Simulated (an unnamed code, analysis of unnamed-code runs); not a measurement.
## The vacancy V_Br (site 2) in Li6MgBr8 (Fm-3m) at charge +1

Aim: the structure, spin and electronic states of V_Br (site 2) in Li6MgBr8 (Fm-3m) with charge +1. The model is a cell of 60 host atoms with 1 Br taken out.

Program: the unnamed code. Level of theory: plane-wave PAW DFT, r2SCAN; relaxation and single points of a defect supercell at fixed charge in a uniform background. Results are calculated unless marked as measured.

### 1. The structure

The cell holds 59 atoms: 24 Li, 4 Mg and 31 Br. Its edges and angles: a = 10.980 Å, b = 10.980 Å, c = 10.980 Å, α = 90.0°, β = 90.0°, γ = 90.0°. It derives from Li6MgBr8 (space group Fm-3m). Nearest the centre at fractional (0.250, 0.250, 0.750): Li2 at 2.74 Å, Li7 at 2.74 Å, Li13 at 2.74 Å, Li9 at 2.74 Å, Li21 at 2.74 Å, Li17 at 2.74 Å, Br54 at 3.88 Å, Br53 at 3.88 Å. The cell carries charge +1.

Known beforehand: the electronic dielectric constant, 3.52, and the static one, 11.03, from a response run on this crystal (DFPT, PBEsol) at that run's own cell.

The cell's shortest repeat is 11.0 Å.

### 2. Relaxation, r2SCAN

Each atom starts 0.08 Å or so off its site in a random direction: a symmetric start keeps its symmetry, and would miss off-centre moves and Jahn–Teller distortions. Forces are taken at the zone centre alone. The cell holds 1 electron fewer than the neutral one, with a uniform background that keeps it neutral on the whole.

qp1.relax_smeared/input.yaml

```yaml
crystal:
  lattice:
    - [10.97961234, 0.0, 0.0]
    - [0.0, 10.97961234, 0.0]
    - [0.0, 0.0, 10.97961234]
  atoms:
    - { symbol: Li, position: [0.25, 0.0, 0.25] }
    - { symbol: Li, position: [0.25, 0.5, 0.75] }
    - { symbol: Li, position: [0.75, 0.0, 0.75] }
    - { symbol: Li, position: [0.75, 0.5, 0.25] }
    - { symbol: Li, position: [0.0, 0.25, 0.25] }
    - { symbol: Li, position: [0.0, 0.75, 0.75] }
    - { symbol: Li, position: [0.5, 0.25, 0.75] }
    - { symbol: Li, position: [0.5, 0.75, 0.25] }
    - { symbol: Li, position: [0.0, 0.25, 0.75] }
    - { symbol: Li, position: [0.0, 0.75, 0.25] }
    - { symbol: Li, position: [0.5, 0.25, 0.25] }
    - { symbol: Li, position: [0.5, 0.75, 0.75] }
    - { symbol: Li, position: [0.25, 0.0, 0.75] }
    - { symbol: Li, position: [0.25, 0.5, 0.25] }
    - { symbol: Li, position: [0.75, 0.0, 0.25] }
    - { symbol: Li, position: [0.75, 0.5, 0.75] }
    - { symbol: Li, position: [0.25, 0.25, 0.0] }
    - { symbol: Li, position: [0.25, 0.75, 0.5] }
    - { symbol: Li, position: [0.75, 0.25, 0.5] }
    - { symbol: Li, position: [0.75, 0.75, 0.0] }
    - { symbol: Li, position: [0.25, 0.25, 0.5] }
    - { symbol: Li, position: [0.25, 0.75, 0.0] }
    - { symbol: Li, position: [0.75, 0.25, 0.0] }
    - { symbol: Li, position: [0.75, 0.75, 0.5] }
    - { symbol: Mg, position: [0.0, 0.0, 0.0] }
    - { symbol: Mg, position: [0.0, 0.5, 0.5] }
    - { symbol: Mg, position: [0.5, 0.0, 0.5] }
    - { symbol: Mg, position: [0.5, 0.5, 0.0] }
    - { symbol: Br, position: [0.25, 0.25, 0.25] }
    - { symbol: Br, position: [0.25, 0.75, 0.75] }
    - { symbol: Br, position: [0.75, 0.25, 0.75] }
    - { symbol: Br, position: [0.75, 0.75, 0.25] }
    - { symbol: Br, position: [0.25, 0.25, 0.75] }
    - { symbol: Br, position: [0.25, 0.75, 0.25] }
    - { symbol: Br, position: [0.75, 0.25, 0.25] }
    - { symbol: Br, position: [0.75, 0.75, 0.75] }
    - { symbol: Br, position: [0.0, 0.24328835, 0.0] }
    - { symbol: Br, position: [0.0, 0.74328835, 0.5] }
    - { symbol: Br, position: [0.5, 0.24328835, 0.5] }
    - { symbol: Br, position: [0.5, 0.74328835, 0.0] }
    - { symbol: Br, position: [0.25671165, 0.0, 0.5] }
    - { symbol: Br, position: [0.25671165, 0.5, 0.0] }
    - { symbol: Br, position: [0.75671165, 0.0, 0.0] }
    - { symbol: Br, position: [0.75671165, 0.5, 0.5] }
    - { symbol: Br, position: [0.24328835, 0.0, 0.0] }
    - { symbol: Br, position: [0.24328835, 0.5, 0.5] }
    - { symbol: Br, position: [0.74328835, 0.0, 0.5] }
    - { symbol: Br, position: [0.74328835, 0.5, 0.0] }
    - { symbol: Br, position: [0.0, 0.0, 0.75671165] }
    - { symbol: Br, position: [0.0, 0.5, 0.25671165] }
    - { symbol: Br, position: [0.5, 0.0, 0.25671165] }
    - { symbol: Br, position: [0.5, 0.5, 0.75671165] }
    - { symbol: Br, position: [0.0, 0.0, 0.24328835] }
    - { symbol: Br, position: [0.0, 0.5, 0.74328835] }
    - { symbol: Br, position: [0.5, 0.0, 0.74328835] }
    - { symbol: Br, position: [0.5, 0.5, 0.24328835] }
    - { symbol: Br, position: [0.0, 0.25671165, 0.5] }
    - { symbol: Br, position: [0.0, 0.75671165, 0.0] }
    - { symbol: Br, position: [0.5, 0.25671165, 0.0] }
    - { symbol: Br, position: [0.5, 0.75671165, 0.5] }
  supercell: [1, 1, 1]
  defects: [{ vacancy: 32 }]
total_charge: 1
basis:
  ecutwfc: 500
  xc_grid: 2
hamiltonian:
  xc: r2scan
kpoints:
  mp_grid: { grid: [1, 1, 1] }
scf:
  occupations: { method: fermi_dirac, width: 0.01 }
  max_iter: 100
output:
  forces: true
  charged_corrections: { epsilon: 3.52, static_epsilon: 11.03 }
relax:
  f_tol: 0.01
  max_steps: 80
  random_displacement: { amplitude: 0.08, seed: 7 }
checkpoint:
  write: "../qp1.relax_smeared.run"
  compress: false
  write_wavefunctions: true
  write_every: 100000
```

Launch:

```bash
$ dft run input.yaml --threads 4 --pin off --max-ram 7536MiB --backend cpu --events-out ev --progress --plain --runs-dir out
```

Numbers of over 12 decimals in the logs are rounded to 6 here.

The log of the run:

```text
[... repeated set-up lines and file paths are left out, and long positions are rounded to six places ...]
Engine: dft, aarch64-unknown-linux-gnu
Pseudopotentials: kind: paw
Pseudopotential: Li, paw, valence charge 3, recommended cutoff 500 eV (meta_gga), Li.paw
Pseudopotential: Mg, paw, valence charge 10, recommended cutoff 500 eV (meta_gga), Mg.paw
Pseudopotential: Br, paw, valence charge 7, recommended cutoff 500 eV (meta_gga), Br.paw
Functional definition: r2SCAN
  parameter k0 = 0.174
  parameter k1 = 0.065
  parameter a1 = 4.9479
  exchange = r2scan_x(k0 = k0, k1 = k1, a1 = a1)
  correlation = r2scan_c
Crystal: 59 atoms, lattice volume = 1323.613 Å³
Basis set: ecut = 500 eV, 33401 PW (Γ), exchange–correlation on 162×162×162 points (8 copies of the dense FFT grid, shifted against one another)
Bands: 223, of which v1, the nominal top of the filled ones, is band 164 counted from 1 (163 counted from 0)
Symmetry: 1 space group operations
k-points: 1
Non-local potential: Li, projectors of the file, l = 0: 3, l = 1: 2, l = 2: 1
Non-local potential: Mg, projectors of the file, l = 0: 3, l = 1: 2, l = 2: 1
Non-local potential: Br, projectors of the file, l = 0: 2, l = 1: 2, l = 2: 2
PAW form: soft (Blöchl's): semilocal exchange-correlation on the pseudo side does not see the compensation charge
PAW frozen core: Mg, regenerated for the run's functional (the file was generated under x = pbe(κ = 0.804, μ = 0.219515), c = pbe(β = 0.066725))
PAW frozen core: Br, regenerated for the run's functional (the file was generated under x = pbe(κ = 0.804, μ = 0.219515), c = pbe(β = 0.066725))
PAW one-centre angular grid: Li, 302 points (default); XC on 327 of its mesh's 2665 points in the sphere
PAW one-centre angular grid: Mg, 302 points (default); XC on 224 Gauss nodes
PAW one-centre angular grid: Br, 302 points (default); XC on 160 Gauss nodes
Initial density: superposition of atomic densities (neutral atoms scaled as one to the charged cell's electrons: chi_scale 0, normalization atom), corrected by the library's trained network
Initial wavefunctions: pseudopotential atomic-orbital guess
Functional: x = r2scan, c = r2scan; τ floored in thin density (d = 2e-4 eV/Å³)
SCF iter   1: F=—  HF=-99311.017726 eV  |F-HF|=—  |Δ(HF+E_count)|=         —  Δρ=5.42e-3  dr2=5.08e-1  dr2_τ=1.00e-1  ethr=1.77e-3  ⟨swp⟩=7.0  Hψ=1016  notcnv=0  defer=45
preconditioner: auto → Resta (q_TF=auto, 2.162 Å⁻¹)  ε∞=2.6  [insulator: Δε(μ)=4.045 eV  Ē_g=12.673 eV  σ=0.010 eV  W_gap=1.00  n_scr=250 (ndim 8)  ℏωp=16.1 eV  f_vac=0.018  D(μ)=0.00/eV (n_scr^D=0)  ε∞_Penn≈2.6]
SCF iter   2: F=—  HF=-99311.442804 eV  |F-HF|=—  |Δ(HF+E_count)|=   4.25e-1  Δρ=2.53e-3  dr2=1.35e-1  dr2_τ=2.07e-3  ethr=1.55e-4  ⟨swp⟩=3.0  Hψ=403  notcnv=0  defer=50
SCF iter   3: F=—  HF=-99311.451901 eV  |F-HF|=—  |Δ(HF+E_count)|=   9.10e-3  Δρ=5.01e-4  dr2=7.68e-3  dr2_τ=1.56e-4  ethr=4.11e-5  ⟨swp⟩=4.0  Hψ=330  notcnv=0  defer=50
SCF iter   4: F=—  HF=-99311.453709 eV  |F-HF|=—  |Δ(HF+E_count)|=   1.81e-3  Δρ=1.27e-4  dr2=6.25e-4  dr2_τ=7.20e-6  ethr=2.34e-6  ⟨swp⟩=3.0  Hψ=268  notcnv=0  defer=50
SCF iter   5: F=—  HF=-99311.455664 eV  |F-HF|=—  |Δ(HF+E_count)|=   1.96e-3  Δρ=2.89e-5  dr2=2.35e-5  dr2_τ=4.94e-7  ethr=1.90e-7  ⟨swp⟩=2.0  Hψ=323  notcnv=0  defer=50
SCF iter   6: F=-99311.455703 eV  HF=-99311.455702 eV  |F-HF|=9.29e-7  |Δ(HF+E_count)|=   3.79e-5  Δρ=7.61e-6  dr2=1.35e-6  dr2_τ=5.20e-8  ethr=7.62e-10  ⟨swp⟩=5.0  Hψ=689  notcnv=0
SCF 1 converged in 6 iterations: F = -99311.455703 eV  dr2 = 1.35e-6
  greatest PAW one-centre occupation: 1.000 electrons in one spin orbital (limit 2), on the Mg atom at site 27 (counted from 0), in its partial waves of l = 0
relax step   1: F+E_penalty+E_count = -99311.45570331 eV  Δ(F+E_penalty+E_count) = +0.000e0 eV  max|allowed force component| = 7.226e-1 eV/Å  Δτ_max = 0.0000 Å  (6 SCF iters, dr2 threshold 2.50e-6 eV, accepted)
[... the SCF cycles and remarks between the steps are left out from here to the last step ...]
relax step   2: F+E_penalty+E_count = -99312.52794348 eV  Δ(F+E_penalty+E_count) = -1.072e0 eV  max|allowed force component| = 2.356e-1 eV/Å  Δτ_max = 0.1950 Å  (7 SCF iters, dr2 threshold 3.26e-5 eV, accepted)
relax step   3: F+E_penalty+E_count = -99312.67280886 eV  Δ(F+E_penalty+E_count) = -1.449e-1 eV  max|allowed force component| = 2.167e-2 eV/Å  Δτ_max = 0.1178 Å  (6 SCF iters, dr2 threshold 3.47e-6 eV, accepted)
SCF iter   1: F=—  HF=-99312.670543 eV  |F-HF|=—  |Δ(HF+E_count)|=         —  Δρ=9.94e-4  dr2=7.50e-3  dr2_τ=1.18e-2  ethr=1.69e-5  ⟨swp⟩=6.0  Hψ=605  notcnv=0  defer=53
SCF iter   2: F=—  HF=-99312.672623 eV  |F-HF|=—  |Δ(HF+E_count)|=   2.08e-3  Δρ=5.03e-4  dr2=1.77e-3  dr2_τ=1.33e-4  ethr=2.29e-6  ⟨swp⟩=3.0  Hψ=400  notcnv=0  defer=53
SCF iter   3: F=—  HF=-99312.673175 eV  |F-HF|=—  |Δ(HF+E_count)|=   5.52e-4  Δρ=4.85e-5  dr2=2.15e-5  dr2_τ=1.56e-6  ethr=5.38e-7  ⟨swp⟩=2.0  Hψ=337  notcnv=0  defer=53
SCF iter   4: F=—  HF=-99312.674768 eV  |F-HF|=—  |Δ(HF+E_count)|=   1.59e-3  Δρ=1.33e-5  dr2=2.00e-6  dr2_τ=5.48e-8  ethr=6.57e-9  ⟨swp⟩=2.0  Hψ=334  notcnv=0  defer=53
SCF iter   5: F=—  HF=-99312.674769 eV  |F-HF|=—  |Δ(HF+E_count)|=   1.22e-6  Δρ=2.63e-6  dr2=1.43e-7  dr2_τ=7.94e-9  ethr=6.10e-10  ⟨swp⟩=2.0  Hψ=296  notcnv=0  defer=53
SCF iter   6: F=-99312.674769 eV  HF=-99312.674769 eV  |F-HF|=5.65e-9  |Δ(HF+E_count)|=   5.87e-8  Δρ=8.39e-7  dr2=8.18e-9  dr2_τ=3.77e-10  ethr=3.05e-11  ⟨swp⟩=4.0  Hψ=637  notcnv=0
SCF 4 converged in 6 iterations: F = -99312.674769 eV  dr2 = 8.18e-9
relax step   4: F+E_penalty+E_count = -99312.67476911 eV  Δ(F+E_penalty+E_count) = -1.960e-3 eV  max|allowed force component| = 4.550e-3 eV/Å  Δτ_max = 0.0156 Å  (6 SCF iters, accepted)
NSCF: frozen V_eff on 1 k-points
the band table was solved once a step of the walk had ended and its energy, with any forces and stress, was formed, with the checks that follow a solve (1222 applications of the Hamiltonian). They found nothing against the state; [...]
iter 1 solved again at ethr=2.58e-12 eV; its pass at ethr=3.10e-3 eV (dr2=8.48e-9 eV) is discarded
SCF iter   1: F=—  HF=-99312.674769 eV  |F-HF|=—  |Δ(HF+E_count)|=         —  Δρ=8.39e-7  dr2=8.16e-9  dr2_τ=3.78e-10  ethr=2.58e-12  ⟨swp⟩=2.0  Hψ=743  notcnv=0
SCF iter   2: F=-99312.674769 eV  HF=-99312.674769 eV  |F-HF|=2.81e-9  |Δ(HF+E_count)|=   4.64e-9  Δρ=4.81e-7  dr2=2.55e-9  dr2_τ=8.61e-11  ethr=2.49e-12  ⟨swp⟩=2.0  Hψ=391  notcnv=0
SCF 5 converged in 2 iterations: F = -99312.674769 eV  dr2 = 2.55e-9
NSCF: frozen V_eff on 1 k-points
the band table was solved once a step of the walk had ended and its energy, with any forces and stress, was formed, with the checks that follow a solve (850 applications of the Hamiltonian). They found nothing against the state; [...]
SCF converged after 2 iterations
Free energy (F): -99312.674769 eV
Harris-Foulkes:  -99312.674769 eV  (|F-HF|=2.81e-9)
Internal energy: -99312.674769 eV  (E = F + TS)
E sigma→0 (E₀):  -99312.674769 eV
Fermi energy:    4.082880 eV
--- Per-component energies (eV) ---
  E_band       = -4379.047047
  E_kinetic    = 4997.190698
  E_local      = -17765.834494  (includes V_loc(G=0)·N_el)
  E_nonlocal   = 1752.608379
  E_hartree    = 5705.207118
  E_xc         = -8155.726955
  E_vxc        = -4095.081602  (∫ρ·V_xc dr)
  E_paw        = -72085.916039  (= ΣΔE_a)
  E_vpaw       = -890.272546  (= ΣTr[D̂ρ^β])
  E_aug_tail   = -0.002352  (compensation charges beyond the density's cutoff)
  E_vtau       = 211.930531  (kinetic-family band-sum trace: ∫τ·v_τ [+ j·A + Jᵃ·Aᵃ] dr)
  E_ewald      = -13755.192285
  E_core_change = -5.008838  (= ΣΔE_core)
  E_smearing   = -0.000000  (= −TS)
  E_closure    = -0.000000  (closes the sum)
  E_deformation_potential = 10.169540  (in the stress; not in F)
  Σ components = -99312.674769   (vs F -99312.674769, Δ=0.00e0)
--- Forces (eV/Å), atoms counted from 1 ---
  atom   1  Li     0.00005899    -0.00016030     0.00083285
  atom   2  Li    -0.00063796    -0.00025563     0.00012072
  [... 4 atoms left out ...]
  atom   7  Li     0.00051038    -0.00034604    -0.00022053
  [... 1 atom left out ...]
  atom   9  Li     0.00019701    -0.00046327    -0.00128970
  [... 3 atoms left out ...]
  atom  13  Li     0.00064958    -0.00112163     0.00011606
  [... 3 atoms left out ...]
  atom  17  Li    -0.00096013     0.00085952    -0.00088724
  [... 3 atoms left out ...]
  atom  21  Li    -0.00019592     0.00126562     0.00146110
  [... 22 atoms left out ...]
  atom  44  Br     0.00069291     0.00010902    -0.00130266
  [... 6 atoms left out ...]
  atom  51  Br    -0.00082770    -0.00102688    -0.00082871
  [... 1 atom left out ...]
  atom  53  Br     0.00162972    -0.00143030     0.00035545
  atom  54  Br    -0.00117357     0.00107359     0.00005309
  [... 5 atoms left out ...]
  max |Σ_I F_I| component: 1.01e-3 eV/Å
--- Charged-cell corrections in eV (Makov–Payne, q = +1.000 e, ε = 11.030) ---
  F (periodic)     = -99312.674769  (uncorrected; the corrections below are reported, never added to it)
  E_corr1          = +0.168680  (monopole, q²α_M/2εL)
  F Makov-Payne    = -99312.506089  (F + E_corr1; no measured alignment; for a localised charge, not one spread in a band: unchecked)
  no potential alignment in this run, which stands beside a crystal: run the host's input off dft write-host-input, and read the two finished runs by dft place-levels (neither reads a slab, a wire or a sheet, whose cell leaves a vacuum)
--- Band table (eV) ---
  k-point 0: bands = ["-75.2929", "-75.2927", "-75.2925", "-75.2923", [... 215 left out ...] "10.9791", "11.0713", "11.0714", "11.1993"]
--- Relaxed structure (4 steps of the walk, 4 accepted, 0 SCFs on fresh bases) ---
  F+E_penalty+E_count = -99312.67476911 eV   max|allowed force component| = 4.550e-3 eV/Å
  atoms:
    - { symbol: Li, position: [0.250659, -0.004085, 0.249540] }
    - { symbol: Li, position: [0.250551, 0.521722, 0.749737] }
    [... 4 atoms left out ...]
    - { symbol: Li, position: [0.523387, 0.249044, 0.749733] }
    [... 1 atom left out ...]
    - { symbol: Li, position: [-0.022191, 0.249199, 0.749912] }
    [... 3 atoms left out ...]
    - { symbol: Li, position: [0.250431, -0.023787, 0.749642] }
    [... 3 atoms left out ...]
    - { symbol: Li, position: [0.250731, 0.248955, 0.022560] }
    [... 3 atoms left out ...]
    - { symbol: Li, position: [0.250588, 0.248789, 0.476857] }
    [... 22 atoms left out ...]
    - { symbol: Br, position: [0.245956, 0.004633, -0.005923] }
    [... 6 atoms left out ...]
    - { symbol: Br, position: [0.495007, 0.493421, 0.754254] }
    [... 1 atom left out ...]
    - { symbol: Br, position: [0.006124, 0.493463, 0.745045] }
    - { symbol: Br, position: [0.494996, 0.004506, 0.745016] }
    [... 5 atoms left out ...]
```

Run time: 66 s. Hardware: 4 threads of Arm Neoverse V1, shared host; peak memory 1.8 GiB.

Relaxation path:

```
step  energy less that of the first step (eV)  largest force component (eV/Å)
   1                                   0.0000                          0.7226
   2                                  -1.0722                          0.2356
   3                                  -1.2171                          0.0217
   4                                  -1.2191                          0.0046
```

The atoms that moved most (Å, from the sites as typed, ahead of the random displacement, the mean shift of all atoms taken out):

```
atom      dx      dy      dz  length
Li17   0.002   0.000   0.251   0.251
Li21   0.000  -0.002  -0.250   0.250
 Li7   0.250   0.001   0.001   0.250
 Li9  -0.250   0.002   0.003   0.250
Li13  -0.002  -0.250   0.000   0.250
 Li2   0.000   0.250   0.001   0.250
Br56   0.062  -0.023   0.063   0.091
Br45   0.023  -0.061   0.063   0.091
```

The largest force component ends at 0.0046 eV/Å, within the tolerance of 0.01 eV/Å. The energy fell by 1.22 eV, counted from the randomly displaced start.

Neighbours of the ideal centre at the end:

```csv
atom,distance (Å)
Li2,2.983
Li9,2.989
Li17,2.993
Li21,2.999
Li7,3.002
Li13,3.006
Br53,3.784
Br41,3.784
Br36,3.789
Br45,3.789
Br56,3.792
Br51,3.792
Br58,3.798
Br48,3.798
Br44,3.800
Br38,3.802
```

[end of part 1 of 2]

[Logs are printed without paths, hosts, clocks, repeated set-up lines and the standing remarks that a program may print on its own settings, such as how far it seeks lower states.]

[Hosts, paths, dates, database ids (printed as entryN), source tags and the programs' standing remarks are cut or masked in the printed files.]

[A defect's name tells the site on which it was built; relaxed atoms can leave that site.]

[For some hosts the program warned that the k-mesh of the response run may be too coarse for force constants and the static dielectric constant; such warnings are not shown here.]
